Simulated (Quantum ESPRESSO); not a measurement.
**Li2O (Fm-3m): the LO frequency by hand**

How high does the longitudinal optical mode of Li2O (Fm-3m) lie, given the transverse one, the Born charge and ε∞?

Method: DFT LDA, scalar-relativistic, plane waves, PseudoDojo norm-conserving pseudopotentials, in Quantum ESPRESSO 8.0 development, patched.

### Step 1. The relaxed structure

It takes space group Fm-3m (No. 225, cubic). Conventional cell: a = 4.491 Å, b = 4.491 Å, c = 4.491 Å, α = 90.00°, β = 90.00°, γ = 90.00°. Nearest to Li lie 4 O at 1.94 Å. O has 8 Li at 1.94 Å nearest. Farther neighbours and most contacts between anions are not listed.

This is the cell after its relaxation at this level of theory, not the database cell from which that began.

### Step 2. What the response run gave

A linear-response run on the relaxed cell, with the response to an electric field; only its zone-centre results are used. Cutoff 84 Ry, k mesh 8×8×8.

Log:

```text
[banners, grids, parts of the stress and lines that vanish by symmetry left out]
Program PHONON v.8.0dev
     Dynamical matrices for q-points given in input
     (   1q-points):
[...]
Exchange-correlation= PW
                           (   1   4   0   0   0   0   0)
[...]
kinetic-energy cut-off    =      84.0000  Ry
     charge density cut-off    =     336.0000  Ry
     convergence threshold     =      1.0E-18
[...]
Exchange-correlation= PW
                           (   1   4   0   0   0   0   0)
[...]
q = (   0.0000000   0.0000000   0.0000000 )
     49 Sym.Ops. (with q -> -q+G )
     G cutoff =  306.5151  (  16049 G-vectors)     FFT grid: ( 36, 36, 36)
     number of k points=    29
[...]
Mode symmetry, O_h (m-3m)  point group:
[...]
Dielectric constant
[...]
End of electric fields calculation
          Dielectric constant in cartesian axis
          (       2.897896325       0.000000000      -0.000000000 )
          (       0.000000000       2.897896325      -0.000000000 )
          (      -0.000000000      -0.000000000       2.897896325 )
          Effective charges (d Force / dE) in cartesian axis without acoustic sum rule applied (asr)
           atom    1  Li    Mean Z*:        0.88895
      Ex  (        0.88895        0.00000        0.00000 )
      Ey  (        0.00000        0.88895        0.00000 )
      Ez  (        0.00000        0.00000        0.88895 )
           atom    2  Li    Mean Z*:        0.88895
      Ex  (        0.88895        0.00000       -0.00000 )
      Ey  (        0.00000        0.88895       -0.00000 )
      Ez  (       -0.00000       -0.00000        0.88895 )
           atom    3  O     Mean Z*:       -1.77801
      Ex  (       -1.77801       -0.00000        0.00000 )
      Ey  (       -0.00000       -1.77801       -0.00000 )
      Ez  (        0.00000       -0.00000       -1.77801 )
          Effective charges Sum: Mean:       -0.00011
[...]
Effective charges (d Force / dE) in cartesian axis with asr applied:
           atom    1  Li    Mean Z*:        0.88899
[...]
atom    2  Li    Mean Z*:        0.88899
[...]
atom    3  O     Mean Z*:       -1.77797
[...]
Dielectric constant from finite-differences
          (       2.897844500       0.000000000       0.000000000 )
          (       0.000000000       2.897844500      -0.000000000 )
          (       0.000000000      -0.000000000       2.897844500 )
[...]
(       0.000000000       0.000000000       0.000000000 )
          (       0.000000000       0.000000000       0.000000000 )
[...]
(      -0.000000000      -0.000000000      -0.000000000 )
          (       0.000000000      -0.000000000       0.000000000 )
          (      -0.000000000      -0.000000000       0.000000000 )
          (      -0.000000000       0.000000000      -0.000000000 )
          (       0.000000000      -0.000000000       0.000000000 )
[...]
Representation #   1 modes #   1   2   3
[...]
End of self-consistent calculation
     Convergence has been achieved
     Representation #   2 modes #   4   5   6
[...]
End of self-consistent calculation
     Convergence has been achieved
     Representation #   3 modes #   7   8   9
[...]
End of self-consistent calculation
     Convergence has been achieved
[...]
Dielectric constant in cartesian axis
          (       2.897896325       0.000000000      -0.000000000 )
          (       0.000000000       2.897896325      -0.000000000 )
          (      -0.000000000      -0.000000000       2.897896325 )
          Effective charges (d Force / dE) in cartesian axis without acoustic sum rule applied (asr)
           atom    1  Li    Mean Z*:        0.88895
      Ex  (        0.88895        0.00000        0.00000 )
      Ey  (        0.00000        0.88895        0.00000 )
      Ez  (        0.00000        0.00000        0.88895 )
           atom    2  Li    Mean Z*:        0.88895
      Ex  (        0.88895        0.00000       -0.00000 )
      Ey  (        0.00000        0.88895       -0.00000 )
      Ez  (       -0.00000       -0.00000        0.88895 )
           atom    3  O     Mean Z*:       -1.77801
      Ex  (       -1.77801       -0.00000        0.00000 )
      Ey  (       -0.00000       -1.77801       -0.00000 )
      Ez  (        0.00000       -0.00000       -1.77801 )
          Effective charges Sum: Mean:       -0.00011
[...]
Effective charges (d Force / dE) in cartesian axis with asr applied:
           atom    1  Li    Mean Z*:        0.88899
[...]
atom    2  Li    Mean Z*:        0.88899
[...]
atom    3  O     Mean Z*:       -1.77797
[...]
q = (    0.000000000   0.000000000   0.000000000 )
[...]
freq (    1) =      -0.064271 [THz] =      -2.143857 [cm-1]
     freq (    2) =      -0.064271 [THz] =      -2.143857 [cm-1]
     freq (    3) =      -0.064271 [THz] =      -2.143857 [cm-1]
     freq (    4) =      14.420882 [THz] =     481.028847 [cm-1]
     freq (    5) =      14.420882 [THz] =     481.028847 [cm-1]
     freq (    6) =      14.420882 [THz] =     481.028847 [cm-1]
     freq (    7) =      16.872694 [THz] =     562.812497 [cm-1]
     freq (    8) =      16.872694 [THz] =     562.812497 [cm-1]
     freq (    9) =      16.872694 [THz] =     562.812497 [cm-1]
[...]
Mode symmetry, O_h (m-3m)  point group:
     freq (   1-   3) =         -2.1  [cm-1]   --> T_1u G_15  G_4- I
     freq (   4-   6) =        481.0  [cm-1]   --> T_1u G_15  G_4- I
     freq (   7-   9) =        562.8  [cm-1]   --> T_2g G_25' G_5+ R

   JOB DONE.
```

```
                       quantity   value
             cell volume Ω (Å³)  22.646
                 mass of Li (u)   6.940
                  mass of O (u)  15.999
     Born charge of Li, raw (e)   0.889
      Born charge of O, raw (e)  -1.778
                             ε∞   2.898
ω(TO) after the sum rule (cm⁻¹)   481.0
```

### Step 3. The calculation

The charges must sum to zero over the cell; taking off their mean, 0.000 e, leaves Z* = -1.778 e on O. In the polar mode O moves against the two Li, so the reduced mass is μ = 16.00 × 13.88 / 29.88 = 7.432 u.

A longitudinal wave builds up a field that adds to the restoring force: ω(LO)² = ω(TO)² + 4π Z*² / (μ Ω ε∞), in Hartree atomic units. With μ = 13548 electron masses and Ω = 152.82 bohr³ the second term is 6.6209e-06 Ha², or 318925 cm⁻² (1 Ha = 219474.6 cm⁻¹).

So ω(LO) = √(231390 + 318925) = 741.8 cm⁻¹, and by the Lyddane-Sachs-Teller relation ε₀ = ε∞ (ω(LO)/ω(TO))² = 6.89.

### Step 4. Check against the program

The analysis program adds the same non-analytic term to the full matrix, here for q along (1 0 0).

Log:

```text
[banners, grids, parts of the stress and lines that vanish by symmetry left out]
[banner, memory and clock lines left out]
Program DYNMAT v.8.0dev

     Reading Dynamical Matrix from file g.dyn
     ...Force constants read
     ...epsilon and Z* read
     ...Raman cross sections read

     Polarizability (A^3 units)
     multiply by 0.612508 for Clausius-Mossotti correction (not under assume_isolated = 'mt')
         3.420264    0.000000   -0.000000
         0.000000    3.420264   -0.000000
        -0.000000   -0.000000    3.420264

     IR activities are in (D/A)^2/amu units
     Raman activities are in A^4/amu units
     multiply Raman by 0.140749 for Clausius-Mossotti correction (not under assume_isolated = 'mt')

# mode   [cm-1]    [THz]      IR          Raman   depol.fact
    1     -0.00   -0.0000    0.0000         0.0000    0.6751
    2      0.00    0.0000    0.0000         0.0000    0.6520
[...]
8    562.81   16.8726    0.0000         1.4923    0.7500
    9    741.83   22.2394    9.8130         0.0000    0.7366

[end of the log left out, with the tail of the file of modes that dynmat.x writes under the same name]
```

ε₀ comes from the program's run without a direction of q.

```
    quantity  by hand  program
ω(LO) (cm⁻¹)    741.8    741.8
          ε₀     6.89     6.89
```

### Step 5. Summary of results

- TO mode: 481.0 cm⁻¹
- LO mode: 741.8 cm⁻¹
- static dielectric constant: 6.892

**Reading.** The LO mode of Li2O (Fm-3m) lies at 742 cm⁻¹, 261 cm⁻¹ above the TO mode; the formula meets the program within 0.1 cm⁻¹, as it must for a cubic crystal with one polar mode. ω(LO)² − ω(TO)² goes with Z*²/ε∞: an error of 5 % in ε∞ would move the LO mode by 10.3 cm⁻¹, and semilocal functionals tend to overestimate ε∞. These are harmonic values at zero temperature, at the volume of this functional, for the structure held cubic; stability elsewhere in the zone is no part of this calculation.

Wall times in the study that this comes from, which may hold more runs than are used here (LDA, Li2O, 3 atoms, k-mesh 8×8×8, cutoff 84 Ry), on shared hosts:

| program | run | hardware | runs | wall time |
| --- | --- | --- | --- | --- |
| Quantum ESPRESSO's pw.x | SCF | 4 MPI ranks of Intel Xeon at 2.70GHz | 1 | 4.1 s |
| Quantum ESPRESSO's ph.x | phonons by linear response | 4 MPI ranks of Intel Xeon at 2.70GHz | 1 | 1.9 min |
| Quantum ESPRESSO's dynmat.x | zone-centre modes, IR and Raman | 1 thread of Intel Xeon at 2.70GHz | 2 | 0.69 to 0.7 s each |

Each time is that of one step. Some steps read the files of earlier runs, which need not all be listed here.

[Host names and launcher messages were left out of these logs when they were recorded.]

[Logs are printed without paths, hosts, clocks, repeated set-up lines and the standing remarks that a program may print on its own settings, such as how far it seeks lower states.]

[Hosts, paths, dates, database ids (printed as entryN), source tags and the programs' standing remarks are cut or masked in the printed files.]
